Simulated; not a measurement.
# The hydrogen interstitial H_i (bond centre, by Br) in KBr (Fm-3m) at charge 0, part 3 of 3

How does the lattice of KBr (Fm-3m) respond to H_i (bond centre, by Br) at charge 0, and which states lie at the filling edge? The model is a cell of 54 host atoms with 1 H put in.

Plane-wave PAW DFT, PBEsol; relaxation and single points of a defect supercell.

So far. Step 3 (Single point): Under PBEsol at the first k-point of a 2×2×2 shifted mesh, the highest filled state is spin up, spread over 4 of 55 atoms, and the lowest empty one, 1.95 eV above it, is spin down, spread over 2 of 55 atoms.

## 4. A twin run

Level of this step: plane-wave PAW DFT, PBEsol; relaxation of a defect supercell at fixed charge, one choice changed; PAW set soft_1.

The first relaxation is repeated from another random start, with a change in its input.

File q0_M1.try0/input.yaml:

```yaml
crystal:
  lattice:
    - [0.0, 9.82489774, 9.82489774]
    - [9.82489774, 0.0, 9.82489774]
    - [9.82489774, 9.82489774, 0.0]
  atoms:
    - { symbol: K, position: [0.0, 0.0, 0.0] }
    - { symbol: Br, position: [0.16666667, 0.16666667, 0.16666667] }
[... 9 atom lines left out ...]
    - { symbol: Br, position: [0.16666667, 0.5, 0.83333333] }
[... 3 atom lines left out ...]
    - { symbol: Br, position: [0.16666667, 0.83333333, 0.5] }
[... 11 atom lines left out ...]
    - { symbol: Br, position: [0.5, 0.5, 0.5] }
    - { symbol: K, position: [0.33333333, 0.33333333, 0.66666667] }
    - { symbol: Br, position: [0.5, 0.5, 0.83333333] }
[... 2 atom lines left out ...]
    - { symbol: K, position: [0.33333333, 0.66666667, 0.33333333] }
    - { symbol: Br, position: [0.5, 0.83333333, 0.5] }
    - { symbol: K, position: [0.33333333, 0.66666667, 0.66666667] }
[... 9 atom lines left out ...]
    - { symbol: K, position: [0.66666667, 0.33333333, 0.33333333] }
[... 1 atom line left out ...]
    - { symbol: K, position: [0.66666667, 0.33333333, 0.66666667] }
[... 3 atom lines left out ...]
    - { symbol: K, position: [0.66666667, 0.66666667, 0.33333333] }
[... 3 atom lines left out ...]
    - { symbol: H, position: [0.419058, 0.580942, 0.580942] }
  host:
    repeats: [3, 3, 3]
    atoms:
      - { symbol: K, position: [0.0, 0.0, 0.0] }
      - { symbol: Br, position: [0.5, 0.5, 0.5] }
basis:
  ecutwfc: 420
  xc_grid: 2
hamiltonian:
  xc: pbesol
  pseudopotentials: { kind: paw, paw: { folder: soft_1 }, xc_functional: pbe }
kpoints:
  mp_grid: { grid: [1, 1, 1], shift: [0.25, 0.25, 0.25] }
magnetization:
  spin_polarized: true
  initial_magnetization: 1
  spin_locking: { lock_magnetization: hard }
scf:
  occupations: { method: fixed }
  max_iter: 100
output:
  forces: true
  charged_corrections:
    epsilon: 2.62
    static_epsilon: 5.31
    defect_position: [0.419058, 0.580942, 0.580942]
relax:
  f_tol: 0.02
  max_steps: 40
  random_displacement: { amplitude: 0.3, seed: 410 }
```

The run is started by

```console
> dft run input.yaml --threads 8 --pin off --max-ram 15073MiB --backend cpu --events-out ev --progress --plain --runs-dir out
```

Numbers of over 12 decimals in the logs are rounded to 6 here.

Log:

```text
[...]
Crystal: 55 atoms, lattice volume = 1896.768 Å³
Basis set: ecut = 420 eV, 37117 PW (Γ), exchange–correlation on 192×192×192 points (8 copies of the dense FFT grid, shifted against one another)
Bands: 272, of which v1, the nominal top of the filled ones, is band 217 counted from 1 (216 counted from 0)
Symmetry: 1 space group operations
k-points: 1
[...]
Starting moments: Σ|m| = 1 μB on 55 of 55 sites
[...]
SCF iter   1: F=—  HF=-114935.204569 eV  |F-HF|=—  |Δ(HF+E_count)|=         —  Δρ=1.89e-2 (↑1.83e-2 ↓1.89e-2)  dr2=4.60e1  dr2_m=4.86e-3  M=1.000 μB ∫|m|=1.001 μB  β_m=0.30  ethr=3.10e-3  ⟨swp⟩=10.0  Hψ=2996  notcnv=0  defer=106
[...]
SCF iter   8: F=-114915.387488 eV  HF=-114915.387486 eV  |F-HF|=1.82e-6  |Δ(HF+E_count)|=   2.61e-5  Δρ=5.42e-6 (↑5.42e-6 ↓5.16e-6)  dr2=2.92e-6  dr2_m=1.35e-8  M=1.000 μB ∫|m|=1.051 μB  ethr=2.31e-9  ⟨swp⟩=5.0  Hψ=1665  notcnv=0
SCF 1 converged in 8 iterations: F = -114915.387488 eV  dr2 = 2.92e-6
[...]
relax step   1: F+E_penalty+E_count = -114915.38748804 eV  Δ(F+E_penalty+E_count) = +0.000e0 eV  max|allowed force component| = 1.914e1 eV/Å  Δτ_max = 0.0000 Å  (8 SCF iters, dr2 threshold 1.00e-5 eV, accepted)
[...]
relax step   2: F+E_penalty+E_count = -114919.81782329 eV  Δ(F+E_penalty+E_count) = -4.430e0 eV  max|allowed force component| = 6.401e0 eV/Å  Δτ_max = 0.1962 Å  (6 SCF iters, dr2 threshold 1.00e-4 eV, accepted)
[...]
relax step   5: F+E_penalty+E_count = -114924.69867639 eV  Δ(F+E_penalty+E_count) = -8.412e-1 eV  max|allowed force component| = 5.132e-1 eV/Å  Δτ_max = 0.1964 Å  (5 SCF iters, dr2 threshold 1.00e-4 eV, accepted)
[...]
relax step  10: F+E_penalty+E_count = -114925.18941863 eV  Δ(F+E_penalty+E_count) = -3.588e-2 eV  max|allowed force component| = 1.713e-1 eV/Å  Δτ_max = 0.2000 Å  (6 SCF iters, dr2 threshold 8.14e-6 eV, accepted)
[...]
relax step  15: F+E_penalty+E_count = -114925.28783207 eV  Δ(F+E_penalty+E_count) = -2.480e-3 eV  max|allowed force component| = 1.248e-2 eV/Å  Δτ_max = 0.1373 Å  (7 SCF iters, accepted)
[...]
relax step  18: F+E_penalty+E_count = -114925.29090457 eV  Δ(F+E_penalty+E_count) = -4.287e-4 eV  max|allowed force component| = 3.728e-3 eV/Å  Δτ_max = 0.0427 Å  (7 SCF iters, accepted)
NSCF: frozen V_eff on 1 k-points
[...]
SCF converged after 7 iterations
[...]
Magnetization: 1.0000 μB (217.0000 up, 216.0000 down)
Absolute magnetization: 1.0515 μB (∫|ρ↑−ρ↓|, with the PAW one-centre terms)
[...]
Per-site moments (μB) at R_I (Å): [(1.779540495550299e-6, 1.350002), (-7.011150450559421e-6, 1.350286), (0.000573245, 1.347287), [... 52 left out ...]
Free energy (F): -114925.290905 eV
[...]
Internal energy: -114925.290905 eV  (E = F + TS)
E sigma→0 (E₀):  -114925.290905 eV
Fermi energy:    2.078318 (↑ 2.078318, ↓ 1.127230) eV
[...]
--- Forces (eV/Å), atoms counted from 1 ---
  atom   1  K     -0.00078524    -0.00021905    -0.00011480
  atom   2  Br     0.00011491    -0.00075805    -0.00089786
  [... 13 atoms left out ...]
  atom  16  Br    -0.00112945     0.00090796     0.00137336
  [... 11 atoms left out ...]
  atom  28  Br     0.00219737    -0.00178074     0.00047609
  atom  29  K      0.00103975     0.00004092    -0.00012936
  atom  30  Br    -0.00034698     0.00069026     0.00021090
  [... 2 atoms left out ...]
  atom  33  K     -0.00156619     0.00155453    -0.00124459
  atom  34  Br     0.00155140     0.00129809     0.00216703
  atom  35  K     -0.00173515     0.00156517    -0.00126578
  [... 11 atoms left out ...]
  atom  47  K      0.00054484     0.00084481     0.00033248
  [... 3 atoms left out ...]
  atom  51  K     -0.00127659     0.00167266    -0.00034280
  [... 3 atoms left out ...]
  atom  55  H      0.00186920    -0.00350524    -0.00372764
  max |Σ_I F_I| component: 3.63e-6 eV/Å
--- Band table (eV) ---
[...]
--- Relaxed structure (18 steps of the walk, 18 accepted, 0 SCFs on fresh bases) ---
  F+E_penalty+E_count = -114925.29090457 eV   max|allowed force component| = 3.728e-3 eV/Å
  atoms:
    - { symbol: K, position: [0.000659, -0.004607, 0.001988] }
    - { symbol: Br, position: [0.167161, 0.162085, 0.168640] }
    [... 13 atoms left out ...]
    - { symbol: Br, position: [0.164371, 0.829935, 0.502877] }
    [... 11 atoms left out ...]
    - { symbol: Br, position: [0.501535, 0.493190, 0.502642] }
    - { symbol: K, position: [0.333604, 0.328426, 0.668942] }
    - { symbol: Br, position: [0.500305, 0.495738, 0.835174] }
    [... 2 atoms left out ...]
    - { symbol: K, position: [0.333954, 0.662785, 0.335741] }
    - { symbol: Br, position: [0.501263, 0.829569, 0.502534] }
    - { symbol: K, position: [0.333881, 0.662738, 0.667655] }
    [... 11 atoms left out ...]
    - { symbol: K, position: [0.667528, 0.328482, 0.669109] }
    [... 3 atoms left out ...]
    - { symbol: K, position: [0.667003, 0.662312, 0.335308] }
    [... 3 atoms left out ...]
    - { symbol: H, position: [0.419312, 0.745352, 0.417848] }
```

Elapsed: 5.6 min, on 8 threads of Arm Neoverse V2, shared host; peak memory 4.9 GiB.

The change under test: another random start. Keys that steer the run, such as step limits, occupations and the start, can differ too, as the input shows.

Step by step:

```csv
step,energy less that of the first step (eV),largest force component (eV/Å)
1,0.0000,19.1450
2,-4.4303,6.4005
3,-6.7122,3.6352
4,-8.4699,1.9120
5,-9.3112,0.5132
6,-9.5867,0.1973
7,-9.6795,0.1638
8,-9.7341,0.0999
9,-9.7660,0.1479
10,-9.8019,0.1713
11,-9.8374,0.1663
12,-9.8704,0.1158
13,-9.8896,0.0628
14,-9.8979,0.0218
15,-9.9003,0.0125
16,-9.9016,0.0190
17,-9.9030,0.0098
18,-9.9034,0.0037
```

The atoms that moved most (Å, from the sites as typed, ahead of the random displacement, the mean shift of all atoms taken out):

| atom | dx | dy | dz | length |
| --- | --- | --- | --- | --- |
| H55 | 0.036 | -1.594 | 1.627 | 2.278 |
| Br28 | -0.018 | 0.047 | -0.043 | 0.066 |
| Br16 | 0.018 | 0.011 | -0.047 | 0.052 |
| K53 | -0.001 | 0.038 | -0.031 | 0.049 |
| K47 | 0.000 | 0.038 | -0.030 | 0.049 |
| K21 | -0.004 | 0.032 | -0.036 | 0.048 |
| K29 | -0.002 | 0.031 | -0.037 | 0.048 |
| K17 | 0.001 | 0.028 | -0.039 | 0.048 |

With the change (another random start) the relaxation ends 0.000 eV above the first, level with it.

From the caveats of place-levels on the PBEsol run of this state at a 2×2×2 shifted mesh, each cut to its opening words:

- charge 0 (1 μB): its alignment with the host at atomic sites is doubtful: the cell is too small to show whether the defect's potential has decayed: take a larger one
- charge 0 (1 μB): flagged: stability check not made

The relaxation ends 180 meV an atom lower than the displaced start, with a largest force component of 0.0037 eV/Å.

## 5. Results

```json
{
 "charge": "0",
 "total moment": "1.00 μB, locked in the input",
 "energy gained in the first finished relaxation of this state as set up": "2.41 eV, from the start as set up",
 "largest displacement from the places given at the start": "2.29 Å",
 "neighbours of H55": "K 2.82, K 2.83, K 2.83, K 2.83, Br 2.86, Br 2.86, Br 2.86, Br 2.88 Å",
 "highest filled state at the first k-point": "spin up, spread over 4 of 55 atoms",
 "lowest empty state at the first k-point": "1.95 eV above it, spin down, spread over 2 of 55 atoms",
 "largest moment in an atom's sphere": "0.69 μB on H55",
 "largest contact hyperfine coupling": "1175 MHz (1H, H55)"
}
```

**Reading.** At charge 0 the cell relaxes by 2.41 eV from its start (a figure that depends in part on that start) in its first finished relaxation; after the last one (PBEsol) atoms stand up to 2.29 Å from the places given at the start; at the first k-point the highest filled state is spread over 4 of 55 atoms and the lowest empty one lies 1.95 eV above it. place-levels (PBEsol) holds charge 0 at 1 μB, and puts (+1/0) at 2.83 eV (no change of the lowest state) and (0/−1) at 2.77 eV (no change of the lowest state) above the valence top, with a gap of 4.34 eV. The energy fell by 2.412 eV from the randomly displaced start; against the sites as typed, H55 ends farthest off, by 2.29 Å, once the mean shift is taken out. H55 ends 2.28 Å from where it was put, so the defect's name tells the start alone. With the change (another random start) the relaxation ends 0.000 eV above the first, level with it. What this leaves open: PBEsol makes the gap too small and tends to spread out bound carriers.

[Logs are printed without paths, hosts, clocks, repeated set-up lines and the standing remarks that a program may print on its own settings, such as how far it seeks lower states.]

[Hosts, paths, dates, database ids (printed as entryN), source tags and the programs' standing remarks are cut or masked in the printed files.]

[A defect's name tells the site on which it was built; relaxed atoms can leave that site.]

[For some hosts the program warned that the k-mesh of the response run may be too coarse for force constants and the static dielectric constant; such warnings are not shown here.]
